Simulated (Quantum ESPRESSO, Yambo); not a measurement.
An input for Yambo 5.3.0 (NaF (Villiaumite)):

```
HF_and_locXC
gw0
dyson
ppa
em1d
rim_cut
RandQpts= 1000000
RandGvec= 1 RL
EXXRLvcs= 76 Ry
VXCRLvcs= 304 Ry
Chimod= "HARTREE"
% BndsRnXp
 1 | 110 |
%
NGsBlkXp= 15.5 Ry
% LongDrXp
 1 | 1 | 1 |
%
% GbndRnge
 1 | 110 |
%
DysSolver= "n"
ExtendOut
PPAPntXp= 27.21138 eV
% QPkrange
 1 | 8 | 6 | 12 |
%
```

The database entry behind the starting cell differs from later determinations by our own check (0.1 to 0.3 % short, probably kX units), so it need not match the best structure at ambient conditions.

```sh
OMP_NUM_THREADS=1 mpirun -n 4 yambo -F gw2.in -J gw2,gw1_W -C gw2 > gw2.log
```

The stored states that it reads are on a 4×4×4 mesh. The structure is cubic, space group Fm-3m (No. 225). Conventional cell: a = 4.620 Å, b = 4.620 Å, c = 4.620 Å, α = 90.00°, β = 90.00°, γ = 90.00°. Nearest to Na lie 6 F at 2.31 Å. Nearest to F lie 6 Na at 2.31 Å. Farther neighbours and most contacts between anions are not listed.

Estimate wall time and host memory on 4 MPI ranks of Arm Neoverse V1, shared host.

It took 2.1 min; on shared hardware allow 62 s to 4.1 min. Peak host memory was 1.2 GiB.

The screening grows as filled bands × empty bands × pairs of k points, times the square of the screening basis for the matrix.

[Paths, hosts, dates, memory and timing lines, banners, echoed tables and standing remarks are left out of the program output.]

[Logs are printed without paths, hosts, clocks, repeated set-up lines and the standing remarks that a program may print on its own settings, such as how far it seeks lower states.]

[Runs of the session that timed out or met a known fault of the program may be left out.]

[Hosts, paths, dates, database ids (printed as entryN), source tags and the programs' standing remarks are cut or masked in the printed files.]

[This study's Quantum ESPRESSO runs used version 7.5.]
